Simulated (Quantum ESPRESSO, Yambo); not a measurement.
# Excitons of TlBr (Pm-3m) on ever denser meshes, part 4 of 4

Aim: the absorption spectrum of TlBr (Pm-3m) with electron-hole interaction, and what each part of the kernel does.

Quantum ESPRESSO 7.5 and Yambo 5.3.0; PBE and many-body steps on it, plane waves. Known limits of the many-body steps: not at the basis limit; no spin-orbit coupling; coarse k mesh; bindings not settled in the k mesh.

So far. Step 16 (Triplet (no exchange term)): The lowest triplet lies at 3.242 eV; without spin-orbit coupling triplets are dark, so no spectrum is read. Step 17 (Empty states on the mesh, 10×10×10 mesh, 33 bands): On this mesh the gap is 1.864 eV.

## Step 19: k mesh (10×10×10)

This step: Bethe-Salpeter equation on PBE with a scissors shift, plane waves, norm-conserving pseudopotentials.

bse12.in

```
optics
bss
bse
em1s
dipoles
rim_cut
RandQpts= 1000000
RandGvec= 1 RL
Chimod= "HARTREE"
BSKmod= "SEX"
BSEmod= "resonant"
BSSmod= "d"
BSENGexx= 20 Ry
BSENGBlk= 4 Ry
% BSEQptR
 1 | 1 |
%
% BSEBands
 18 | 21 |
%
% BEnRange
 0 | 6 | eV
%
% BDmRange
 0.1 | 0.1 | eV
%
BEnSteps= 121
% BLongDir
 1 | 0 | 0 |
%
% BndsRnXs
 10 | 33 |
%
NGsBlkXs= 4 Ry
% LongDrXs
 1 | 1 | 1 |
%
% KfnQP_E
 1.583 | 1.0 | 1.0 |
%
WRbsWF
FFTGvecs= 34 Ry
```

Launch:

```bash
OMP_NUM_THREADS=1 mpirun -n 4 yambo -F bse12.in -J bse12 -C bse12 > bse12.log
```

The log of the run:

```text
 Yambo, version 5.3.0

 [02] CORE Variables Setup
 =========================

  [... cell, symmetries and grids as in the set-up ...]

  [02.05] Energies & Occupations
  ==============================

  [X] === General ===
  [X] Electronic Temperature                        :  0.000000  0.000000 [eV K]
  [X] Bosonic    Temperature                        :  0.000000  0.000000 [eV K]
  [X] Finite Temperature mode                       : no
  [X] El. density                                   :  0.60275E+24 [cm-3]
[...]
[08.01.04] Independent Particles properties @q1
   ===============================================

   ==========================================================

   [BSE] Exchange components :   691
   [BSE] Correlation components :   81  301

    [08.01.05.01] Screened interaction header I/O
    =============================================

    [08.01.05.02] Main kernel loop
    ==============================

    [08.01.05.03] Wave-Function Phases
    ==================================

    [BSE] WF phases found       :  68.80580 [o/o]

   [08.01.06] BSE solver(s) @q1
   ============================

   [08.01.07] Diago Solver @q1
   ===========================

 [11] Game Over & Game summary
```

This step gave:

```
transitions in the window                                      : 4000
direct gap of the transition levels                            : 3.447 eV
lowest state                                                   : 3.284 eV
first strong exciton (over a fiftieth of the strongest listed) : 3.284 eV
binding of the lowest state below the direct gap               : 0.1634 eV
Coulomb term of one mesh cell                                  : 0.1846 eV
```

The binding is 0.88 times the screened Coulomb term of one mesh cell (0.18 eV), so it is not shown settled.

The lowest state lies at 3.284 eV, 0.163 eV under the direct gap.

The ε₂ has structure finer than the step of the table below, so its rows give means over 0.2 eV, whole bins alone (the curve runs from 0 to 6 eV). Peaks (eV: height): BSE 4.20: 5.94, 5.05: 14.2, 5.75: 12.4; no electron-hole interaction 4.65: 3.22, 5.45: 9.24.

Field along x; broadening 0.1 eV; transition window only. Limits: finite bands, cutoff and mesh; no spin-orbit coupling; exciton not shown settled in the k mesh. ε₂ against photon energy; means over each step:

```tsv
photon energy (eV)	BSE	no electron-hole interaction
0.2	0.0320	0.0239
0.4	0.0348	0.0257
0.6	0.0381	0.0278
0.8	0.0419	0.0301
1.0	0.0464	0.0328
1.2	0.0516	0.0358
1.4	0.0579	0.0394
1.6	0.0655	0.0435
1.8	0.0748	0.0485
2.0	0.0867	0.0544
2.2	0.102	0.0617
2.4	0.123	0.0711
2.6	0.154	0.0834
2.8	0.207	0.101
3.0	0.334	0.131
3.2	0.897	0.209
3.4	0.944	0.519
3.6	1.11	0.420
3.8	2.89	0.508
4.0	3.66	1.20
4.2	5.53	1.62
4.4	5.17	2.81
4.6	4.50	2.95
4.8	7.24	2.14
5.0	12.2	2.73
5.2	10.8	3.77
5.4	7.99	7.82
5.6	11.1	7.37
5.8	11.7	6.60
```

The window of bands is narrower than in the first exciton run, so this row is not like for like with it.

The program warns that the window of bands cuts a degenerate level, which breaks the symmetry of states and spectrum.

## Step 20: Triplet (no exchange term)

bse13.in, as its differences from bse12.in of step 19:

```diff
@@ -12,3 +12,3 @@
 BSSmod= "d"
-BSENGexx= 20 Ry
+BSENGexx= 1 RL
 BSENGBlk= 4 Ry
```

Launch:

```bash
OMP_NUM_THREADS=1 mpirun -n 4 yambo -F bse13.in -J bse13,bse12_W -C bse13 > bse13.log
```

The log of the run:

```text
 Yambo, version 5.3.0

 [02] CORE Variables Setup
 =========================

  [... cell, symmetries and grids as in the set-up ...]

  [02.05] Energies & Occupations
  ==============================

  [X] === General ===
  [X] Electronic Temperature                        :  0.000000  0.000000 [eV K]
  [X] Bosonic    Temperature                        :  0.000000  0.000000 [eV K]
  [X] Finite Temperature mode                       : no
  [X] El. density                                   :  0.60275E+24 [cm-3]
[...]
[06] Dipoles
 ============

  [06.01] Setup: observables and procedures
  =========================================

  [WARNING] [r,Vnl^pseudo] included in position and velocity dipoles.

  [WARNING] In case H contains other non local terms, these are neglected

 [07] Static Dielectric Matrix
 =============================

    [08.01.05.02] Main kernel loop
    ==============================

    [08.01.05.03] Wave-Function Phases
    ==================================

    [BSE] WF phases found       :  68.80580 [o/o]

   [08.01.06] BSE solver(s) @q1
   ============================

   [08.01.07] Diago Solver @q1
   ===========================

 [11] Game Over & Game summary
```

The lowest triplet lies at 3.281 eV; without spin-orbit coupling triplets are dark, so no spectrum is read.

The program warns that the window of bands cuts a degenerate level, which breaks the symmetry of states and spectrum.

## Step 21: Spectrum in a wider window

bse14.in

```
optics
bss
bse
em1s
dipoles
rim_cut
RandQpts= 1000000
RandGvec= 1 RL
Chimod= "HARTREE"
BSKmod= "SEX"
BSEmod= "resonant"
BSSmod= "h"
BSENGexx= 20 Ry
BSENGBlk= 4 Ry
% BSEQptR
 1 | 1 |
%
% BSEBands
 16 | 24 |
%
% BEnRange
 0 | 8 | eV
%
% BDmRange
 0.1 | 0.1 | eV
%
BEnSteps= 161
% BLongDir
 1 | 0 | 0 |
%
% BndsRnXs
 10 | 33 |
%
NGsBlkXs= 4 Ry
% LongDrXs
 1 | 1 | 1 |
%
% KfnQP_E
 1.583 | 1.0 | 1.0 |
%
BSHayTrs= -0.02
FFTGvecs= 34 Ry
```

Launch:

```bash
OMP_NUM_THREADS=1 mpirun -n 4 yambo -F bse14.in -J bse14,bse12_W -C bse14 > bse14.log
```

The log of the run:

```text
 Yambo, version 5.3.0

 [02] CORE Variables Setup
 =========================

  [... cell, symmetries and grids as in the set-up ...]

  [02.05] Energies & Occupations
  ==============================

  [X] === General ===
  [X] Electronic Temperature                        :  0.000000  0.000000 [eV K]
  [X] Bosonic    Temperature                        :  0.000000  0.000000 [eV K]
  [X] Finite Temperature mode                       : no
  [X] El. density                                   :  0.60275E+24 [cm-3]
[...]
============================

   [08.01.07] Haydock Solver in the optics basis @q1 using the hermitian scheme
   ============================================================================

   Accuracy (requested)      : -0.020000 [o/o]

   [WARNING] [EPS_extend] Possible inaccuracy in the EPS prolungation

   [WARNING] [EPS_extend] Possible inaccuracy in the EPS prolungation

   [WARNING] [EPS_extend] Possible inaccuracy in the EPS prolungation

[...]
[WARNING] [EPS_extend] Possible inaccuracy in the EPS prolungation

   [WARNING] [EPS_extend] Possible inaccuracy in the EPS prolungation
   Iterations                :  121

 [11] Game Over & Game summary
```

Numbers from this step:

```
transitions in the window           : 20000
direct gap of the transition levels : 3.447 eV
```

The program warns that the window of bands cuts a degenerate level, which breaks the symmetry of states and spectrum.

## Step 22: The runs together

```tsv
run	mesh	transitions	broadening (eV)	direct gap (eV)	lowest state (eV)	binding (eV)	mesh cell's term (eV)	tallest peak (eV)	height
excitons	4×4×4	1152	0.1	3.447	3.120	0.327	0.395	5.15	37.6
triplet (no exchange term)	4×4×4	1152	0.1	3.447	3.098	0.349	0.395	-	-
k mesh (6×6×6)	6×6×6	3240	0.1	3.447	3.189	0.258	0.301	4.75	19.6
triplet (no exchange term)	6×6×6	3240	0.1	3.447	3.181	0.267	0.301	-	-
k mesh (8×8×8)	8×8×8	3072	0.1	3.447	3.247	0.201	0.230	5.35	15.7
triplet (no exchange term)	8×8×8	3072	0.1	3.447	3.242	0.205	0.230	-	-
k mesh (10×10×10)	10×10×10	4000	0.1	3.447	3.284	0.163	0.185	5.05	14.2
triplet (no exchange term)	10×10×10	4000	0.1	3.447	3.281	0.166	0.185	-	-
spectrum in a wider window	10×10×10	20000	0.1	3.447	-	-	-	5.05	16.6
```

## Step 23: What came out

```yaml
excitons: lowest state 3.120 eV (not settled in the k mesh)
triplet_no_exchange_term: lowest state 3.098 eV (not settled in the k mesh)
k_mesh_6x6x6: lowest state 3.189 eV (not settled in the k mesh)
triplet_no_exchange_term: lowest state 3.181 eV (not settled in the k mesh)
k_mesh_8x8x8: lowest state 3.247 eV (not settled in the k mesh)
triplet_no_exchange_term: lowest state 3.242 eV (not settled in the k mesh)
k_mesh_10x10x10: lowest state 3.284 eV (not settled in the k mesh)
triplet_no_exchange_term: lowest state 3.281 eV (not settled in the k mesh)
spectrum_in_a_wider_window: tallest peak 5.0 eV
```

In words: On the 4×4×4 mesh the lowest exciton lies at 3.120 eV, 0.327 eV below the direct gap; one cell of the mesh carries a screened Coulomb term of 0.40 eV, so this binding is not shown settled. Triplet (no exchange term), against «excitons (4×4×4)»: the lowest state moves by −0.022 eV (keys changed: BSENGexx). Triplets are dark. k mesh (6×6×6), against «excitons (4×4×4)»: the lowest state moves by +0.069 eV (keys changed: BSEBands, the mesh and the band window). Triplet (no exchange term), against «k mesh (6×6×6)»: the lowest state moves by −0.008 eV (keys changed: BSENGexx). Triplets are dark. k mesh (8×8×8), against «k mesh (6×6×6)»: the lowest state moves by +0.057 eV (keys changed: BSEBands, the mesh and the band window). Triplet (no exchange term), against «k mesh (8×8×8)»: the lowest state stays within 0.01 eV (keys changed: BSENGexx). Triplets are dark. k mesh (10×10×10), against «k mesh (8×8×8)»: the lowest state moves by +0.038 eV (keys changed: BSEBands, the mesh and the band window). Triplet (no exchange term), against «k mesh (10×10×10)»: the lowest state stays within 0.01 eV (keys changed: BSENGexx). Triplets are dark. Spectrum in a wider window, against «k mesh (10×10×10)»: the tallest peak stays (keys changed: BSEBands, BSSmod, BSHayTrs, BEnRange, BEnSteps and the band window). A rigid shift treats all transitions alike. In the G0W0 table the openings from the upper filled bands to the empty bands at the same k run from +1.58 to +2.35 eV (median +2.02), where the shift is +1.58 eV, so peaks stand off by such differences. Lines within a few meV of each other can be one level split by numerical noise, or distinct levels. Screening is static and electronic alone, and only transitions inside the band window count. The 4×4×4 mesh is coarse for this cell, which bears on the long-range parts of exchange and screening. Where an edge is built on 6p states of lead, bismuth or thallium, scalar-relativistic gaps usually stand too wide, by a few tenths to over one eV. The many-body steps are scalar-relativistic: spin-orbit coupling is not in them.

[Paths, hosts, dates, memory and timing lines, banners, echoed tables and standing remarks are left out of the program output.]

[Logs are printed without paths, hosts, clocks, repeated set-up lines and the standing remarks that a program may print on its own settings, such as how far it seeks lower states.]

[Runs of the session that timed out or met a known fault of the program may be left out.]

[Hosts, paths, dates, database ids (printed as entryN), source tags and the programs' standing remarks are cut or masked in the printed files.]
